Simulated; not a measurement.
# Al2O3 (R-3c): Sb_Al, q = +1, part 2 of 2

Wanted: the geometry of Sb_Al at charge +1 in Al2O3 (R-3c), and the states that it brings. We take a cell of 80 host atoms with 1 Al taken out and 1 Sb put in.

Plane-wave PAW DFT, PBEsol; relaxation and single points of a defect supercell at fixed charge in a uniform background.

So far: Starting point; Relaxing the atoms, PBEsol.

## (3) Levels and charges at this geometry

Level of this step: plane-wave PAW DFT, PBEsol; single point of a charged defect supercell on the structure relaxed with PBEsol; PAW set soft_1.

Defect states can disperse in a cell of this size, so the energy is taken again at a 2×2×2 shifted mesh, on the relaxed structure. This run also reports how far each state near the gap is spread, and the spin density at the nuclei.

The sampling is now a 2×2×2 shifted mesh.

The input, qp1_M1.point/input.yaml:

```yaml
crystal:
  checkpoint: "../qp1_M1.relax.run"
  host: checkpoint
total_charge: 1
basis:
  ecutwfc: 420
  xc_grid: 2
hamiltonian:
  xc: pbesol
  pseudopotentials: { kind: paw, paw: { folder: soft_1 }, xc_functional: pbe }
kpoints:
  mp_grid: { grid: [2, 2, 2], shift: [0.5, 0.5, 0.5] }
magnetization:
  spin_polarized: true
  initial_magnetization: 1
  spin_locking: { lock_magnetization: hard }
scf:
  occupations: { method: fermi_dirac, width: 0.01 }
  max_iter: 60
output:
  forces: true
  eigenvalues: true
  charged_corrections:
    epsilon: [3.29, 3.29, 3.26]
    static_epsilon: [9.66, 9.66, 11.75]
    defect_position: [0.426023, 0.426023, 0.426023]
  eigenstates: { localisation: true }
  populations: true
  efg: {}
checkpoint:
  read: "../qp1_M1.relax.run"
  write: "../qp1_M1.point.run"
  compress: false
  write_wavefunctions: false
  write_every: 100000
```

Started as:

```console
$ dft run input.yaml --threads 4 --pin off --max-ram 7536MiB --backend cpu --events-out ev --progress --plain --runs-dir out
```

Numbers of over 12 decimals in the logs are rounded to 6 here.

Log:

```text
[...]
Warning: the atoms were moved onto the symmetric positions of the space group found under crystal.symmetry.tolerance 1.0e-5 (fractional; [...]
Warning: checkpoint.read: the run can stay near the saved state's solution: 67 site(s) moved relative to the saved geometry (max |Δs| = 4.699e-6 fractional); [...]
crystal.checkpoint: the structure is that of <dir>, a `relax` run, at its step 5: its result, under pbesol at a charge of 1 e; 80 atoms read, 0 with a starting moment; crystal.structure_sha256 for this input is
Sb: output.efg is read without spin–orbit coupling, which moves field gradients at and beside such atoms by some per cent and up to a factor of two; PAW files take it under magnetization.noncollinear and magnetization.spin_orbit
[...]
Crystal: 80 atoms, lattice volume = 684.717 Å³
Basis set: ecut = 420 eV, 13355 PW (Γ), exchange–correlation on 144×144×144 points (8 copies of the dense FFT grid, shifted against one another)
Bands: 278, of which v1, the nominal top of the filled ones, is band 198 counted from 1 (197 counted from 0)
Symmetry: 3 space group operations
[...]
k-points: 2 of 8 (time reversal used)
[...]
Starting moments: Σ|m| = 1 μB on 80 of 80 sites; this step starts from the density that it was given
[...]
iter 1 solved again at ethr=3.53e-7 eV; its pass at ethr=3.10e-3 eV (dr2=1.39e-3 eV) is discarded
[...]
SCF iter   7: F=-49717.669915 eV  HF=-49717.669915 eV  |F-HF|=3.63e-9  |Δ(HF+E_count)|=   6.41e-9  Δρ=6.46e-7 (↑6.32e-7 ↓6.46e-7)  dr2=7.72e-9  dr2_m=1.97e-10  M=1.000 μB ∫|m|=1.110 μB  ethr=8.65e-12  ⟨swp⟩=3.0  Hψ=2557  notcnv=0
SCF 1 converged in 7 iterations: F = -49717.669915 eV  dr2 = 7.72e-9
[...]
SCF converged after 7 iterations
Stability checked in part: among states of this total moment the steps that led to this state did not find it unstable. No probe was made; neither looks for a lower state of another moment (fixed_total_moment; see scf.lower_state_search)
Magnetization: 1.0000 μB (198.0000 up, 197.0000 down)
Absolute magnetization: 1.0736 μB (∫|ρ↑−ρ↓|, with the PAW one-centre terms)
[...]
Per-site moments (μB) at R_I (Å): [(-0.000261543, 0.757414), (0.141972, 0.838407), (9.759378034430867e-5, 0.768040), [... 77 left out ...]
Free energy (F): -49717.669915 eV
[...]
Internal energy: -49717.669915 eV  (E = F + TS)
E sigma→0 (E₀):  -49717.669915 eV
Fermi energy:    11.090662 (↑ 12.590370, ↓ 9.536192) eV
[...]
--- Forces (eV/Å), atoms counted from 1 ---
  atom   1  Al     0.00000000     0.00000000     0.02378616
  atom   2  Sb    -0.00000000     0.00000000     0.00237312
  [... 15 atoms left out ...]
  atom  18  O      0.00492912    -0.02185071    -0.02609035
  [... 1 atom left out ...]
  atom  20  O     -0.04907232    -0.06412993     0.02743573
  [... 4 atoms left out ...]
  atom  25  O     -0.02138783     0.00665661    -0.02609035
  atom  26  O     -0.03100199     0.07456284     0.02743573
  [... 6 atoms left out ...]
  atom  33  Al     0.02026531     0.01503312    -0.00085608
  [... 13 atoms left out ...]
  atom  47  O      0.01645871     0.01519410    -0.02609035
  [... 1 atom left out ...]
  atom  49  O      0.08007431    -0.01043291     0.02743573
  [... 13 atoms left out ...]
  atom  63  Al     0.00288641    -0.02506684    -0.00085608
  [... 17 atoms left out ...]
  max |Σ_I F_I| component: 1.22e-5 eV/Å
--- PAW observables at the nuclei: V_zz in 10²¹ V/m², potentials from the cell's mean, atoms counted from 1 ---
  atom   1  Al V_zz =    +1.328062   η = 0.0000   by run symmetry: allowed
            electrostatic potential = -1231.778588 V   contact ρ = 10081.906374 e/Å³   contact ρ_s (e/Å³): all electrons -0.014921, valence -0.015088
  atom   2  Sb V_zz =    +3.141723   η = 0.0000   by run symmetry: allowed
[...]
atom  18  O  V_zz =    -4.142807   η = 0.6579   by run symmetry: allowed
[...]
atom  20  O  V_zz =    -4.130536   η = 0.7455   by run symmetry: allowed
[...]
atom  25  O  V_zz =    -4.142807   η = 0.6579   by run symmetry: allowed
[...]
atom  26  O  V_zz =    -4.130536   η = 0.7455   by run symmetry: allowed
[...]
atom  33  Al V_zz =    -0.880161   η = 0.1271   by run symmetry: allowed
[...]
atom  47  O  V_zz =    -4.142807   η = 0.6579   by run symmetry: allowed
[...]
atom  49  O  V_zz =    -4.130536   η = 0.7455   by run symmetry: allowed
[...]
atom  63  Al V_zz =    -0.880161   η = 0.1271   by run symmetry: allowed
[...]
F Makov-Payne    = n/a  (the rows are of the electrons' constant alone; dft place-levels tells what screens the charge)
[...]
--- Band table (eV) ---
[...]
[... further k-points left out ...]
--- Löwdin populations: 80 sites ---
  site symbol       q [e]    m [muB]
     0     Al      1.7554    -0.0013
     1     Sb     13.0889     0.3571
  [... 15 atoms left out ...]
    17      O      6.7490     0.0461
  [... 1 atom left out ...]
    19      O      6.7435     0.1447
  [... 4 atoms left out ...]
    24      O      6.7490     0.0461
    25      O      6.7435     0.1447
  [... 6 atoms left out ...]
    32     Al      1.7566    -0.0017
  [... 13 atoms left out ...]
    46      O      6.7490     0.0461
  [... 1 atom left out ...]
    48      O      6.7435     0.1447
  [... 13 atoms left out ...]
    62     Al      1.7566    -0.0017
  [... 17 atoms left out ...]
  spilling = 0.007720 (of n_electrons = 395.000000)
```

The job ended after 83 s (4 threads of Arm Neoverse V2, shared host; peak memory 3.7 GiB).

Under PBEsol at a 2×2×2 shifted mesh the largest force component on this structure is 0.08 eV/Å.

From eigenstates.tsv, first k-point; energies on the run's zero. The participation number counts the atoms that a state is spread over, of 80; bands count from 0.

| spin | band | energy (eV) | occupation | participation | largest share on | share |
| --- | --- | --- | --- | --- | --- | --- |
| down | 191 | 7.588 | 1.00 | 35.1 | O15 | 0.06 |
| down | 192 | 7.610 | 1.00 | 41.9 | O76 | 0.05 |
| down | 193 | 7.619 | 1.00 | 26.0 | O35 | 0.08 |
| down | 194 | 7.654 | 1.00 | 36.1 | O40 | 0.06 |
| down | 195 | 7.796 | 1.00 | 48.3 | O37 | 0.03 |
| down | 196 | 7.800 | 1.00 | 48.1 | O19 | 0.03 |
| down | 197 | 11.267 | 0.00 | 6.6 | Sb2 | 0.29 |
| down | 198 | 14.350 | 0.00 | 66.9 | Sb2 | 0.05 |
| down | 199 | 14.919 | 0.00 | 11.0 | Sb2 | 0.26 |
| down | 200 | 15.620 | 0.00 | 9.3 | Sb2 | 0.27 |
| down | 201 | 15.636 | 0.00 | 9.2 | Sb2 | 0.27 |
| up | 192 | 7.591 | 1.00 | 42.5 | O76 | 0.05 |
| up | 193 | 7.615 | 1.00 | 26.5 | O35 | 0.07 |
| up | 194 | 7.625 | 1.00 | 40.7 | O40 | 0.05 |
| up | 195 | 7.782 | 1.00 | 47.8 | O37 | 0.03 |
| up | 196 | 7.785 | 1.00 | 47.7 | O39 | 0.03 |
| up | 197 | 10.797 | 1.00 | 6.5 | Sb2 | 0.29 |
| up | 198 | 14.266 | 0.00 | 35.8 | Sb2 | 0.12 |
| up | 199 | 14.694 | 0.00 | 14.9 | Sb2 | 0.22 |
| up | 200 | 15.380 | 0.00 | 8.3 | Sb2 | 0.29 |
| up | 201 | 15.395 | 0.00 | 8.2 | Sb2 | 0.30 |
| up | 202 | 15.905 | 0.00 | 75.0 | Sb2 | 0.03 |

Under PBEsol at the first k-point of a 2×2×2 shifted mesh, the highest filled state is spin up, spread over 6 of 80 atoms, and the lowest empty one, 0.47 eV above it, is spin down, spread over 7 of 80 atoms.

Valence electrons by atom (Löwdin), nearest atoms first, with the excess over far atoms of the same element, which can also hold differences between inequivalent host sites (the log counts sites from 0):

| atom | distance from the centre (Å) | electrons | excess |
| --- | --- | --- | --- |
| Sb2 | 0.14 | 13.089 | - |
| O47 | 2.03 | 6.749 | -0.021 |
| O25 | 2.03 | 6.749 | -0.021 |
| O18 | 2.03 | 6.749 | -0.021 |
| O26 | 2.09 | 6.743 | -0.027 |
| O49 | 2.09 | 6.743 | -0.027 |
| O20 | 2.09 | 6.743 | -0.027 |
| Al1 | 2.71 | 1.755 | 0.019 |

The largest moments in the atoms' spheres: Sb2 0.14, O20 0.14, O26 0.14, O49 0.14, O18 0.05, O47 0.05 μB.

Contact couplings A = (2/3) μ0 ge μB gN μN ρs / (2S h), for each element's most abundant magnetic isotope:

| atom | isotope | distance from the centre (Å) | contact spin density (e/Å³) | A (MHz) |
| --- | --- | --- | --- | --- |
| Sb2 | 121Sb | 0.14 | 99.1 | 15814.4 |
| O20 | 17O | 2.09 | 1.10 | -99.0 |
| O26 | 17O | 2.09 | 1.10 | -99.0 |
| O49 | 17O | 2.09 | 1.10 | -99.0 |
| O18 | 17O | 2.03 | 0.314 | -28.2 |
| O25 | 17O | 2.03 | 0.314 | -28.2 |
| O47 | 17O | 2.03 | 0.314 | -28.2 |
| Al71 | 27Al | 5.76 | 0.0396 | 6.8 |
| O76 | 17O | 4.22 | 0.0712 | -6.4 |
| O79 | 17O | 4.22 | 0.0712 | -6.4 |

From the caveats of place-levels on the PBEsol run of this state at a 2×2×2 shifted mesh, each cut to its opening words:

- charge +1 (1 μB): its alignment with the host at atomic sites is doubtful: the mean over the far sites moves by -0.0590 eV from their farther parts to their nearer, more than [...]
- charge +1 (1 μB): its displacements don't fall off away from the defect: farther atoms stand 0.013 Å off the host's places

## (4) Outcome

```json
{"charge": "+1", "total moment": "1.00 μB, locked in the input", "energy gained in the first finished relaxation of this state as set up": "5.25 eV, from the randomly displaced start", "largest displacement from the ideal sites": "0.25 Å", "neighbours of Sb2": "O 2.03, O 2.03, O 2.03, O 2.13, O 2.13, O 2.13 Å", "move of Sb2 off its site": "0.14 Å", "highest filled state at the first k-point": "spin up, spread over 6 of 80 atoms", "lowest empty state at the first k-point": "0.47 eV above it, spin down, spread over 7 of 80 atoms", "largest moment in an atom's sphere": "0.14 μB on Sb2; 3 others come within a tenth of that", "largest contact hyperfine coupling": "15814 MHz (121Sb, Sb2)"}
```

At charge +1 the cell relaxes by 5.25 eV from its start (a figure that depends in part on that start) in its first finished relaxation; after the last one (PBEsol) atoms stand up to 0.25 Å from the ideal sites; at the first k-point the highest filled state is spread over 6 of 80 atoms and the lowest empty one lies 0.47 eV above it. place-levels (PBEsol) holds charge +1 at 1 μB, and puts (+2/+1) at 2.90 eV (no change of the lowest state) and (+1/0) at 2.83 eV (no change of the lowest state) above the valence top, with a gap of 6.04 eV. The energy fell by 5.247 eV from the randomly displaced start; against the sites as typed, O49 ends farthest off, by 0.25 Å. Against a neutral run at the same places, place-levels reads the difference in charge as narrow (1.19 Å where it is widest against the cell, wide from 1.36 Å); the carrier so read can be that of either run. Limits: PBEsol makes the gap too small and tends to spread out bound carriers; spin–orbit coupling, which can matter with heavy atoms, is left out.

[Logs are printed without paths, hosts, clocks, repeated set-up lines and the standing remarks that a program may print on its own settings, such as how far it seeks lower states.]

[Hosts, paths, dates, database ids (printed as entryN), source tags and the programs' standing remarks are cut or masked in the printed files.]

[A defect's name tells the site on which it was built; relaxed atoms can leave that site.]

[For some hosts the program warned that the k-mesh of the response run may be too coarse for force constants and the static dielectric constant; such warnings are not shown here.]
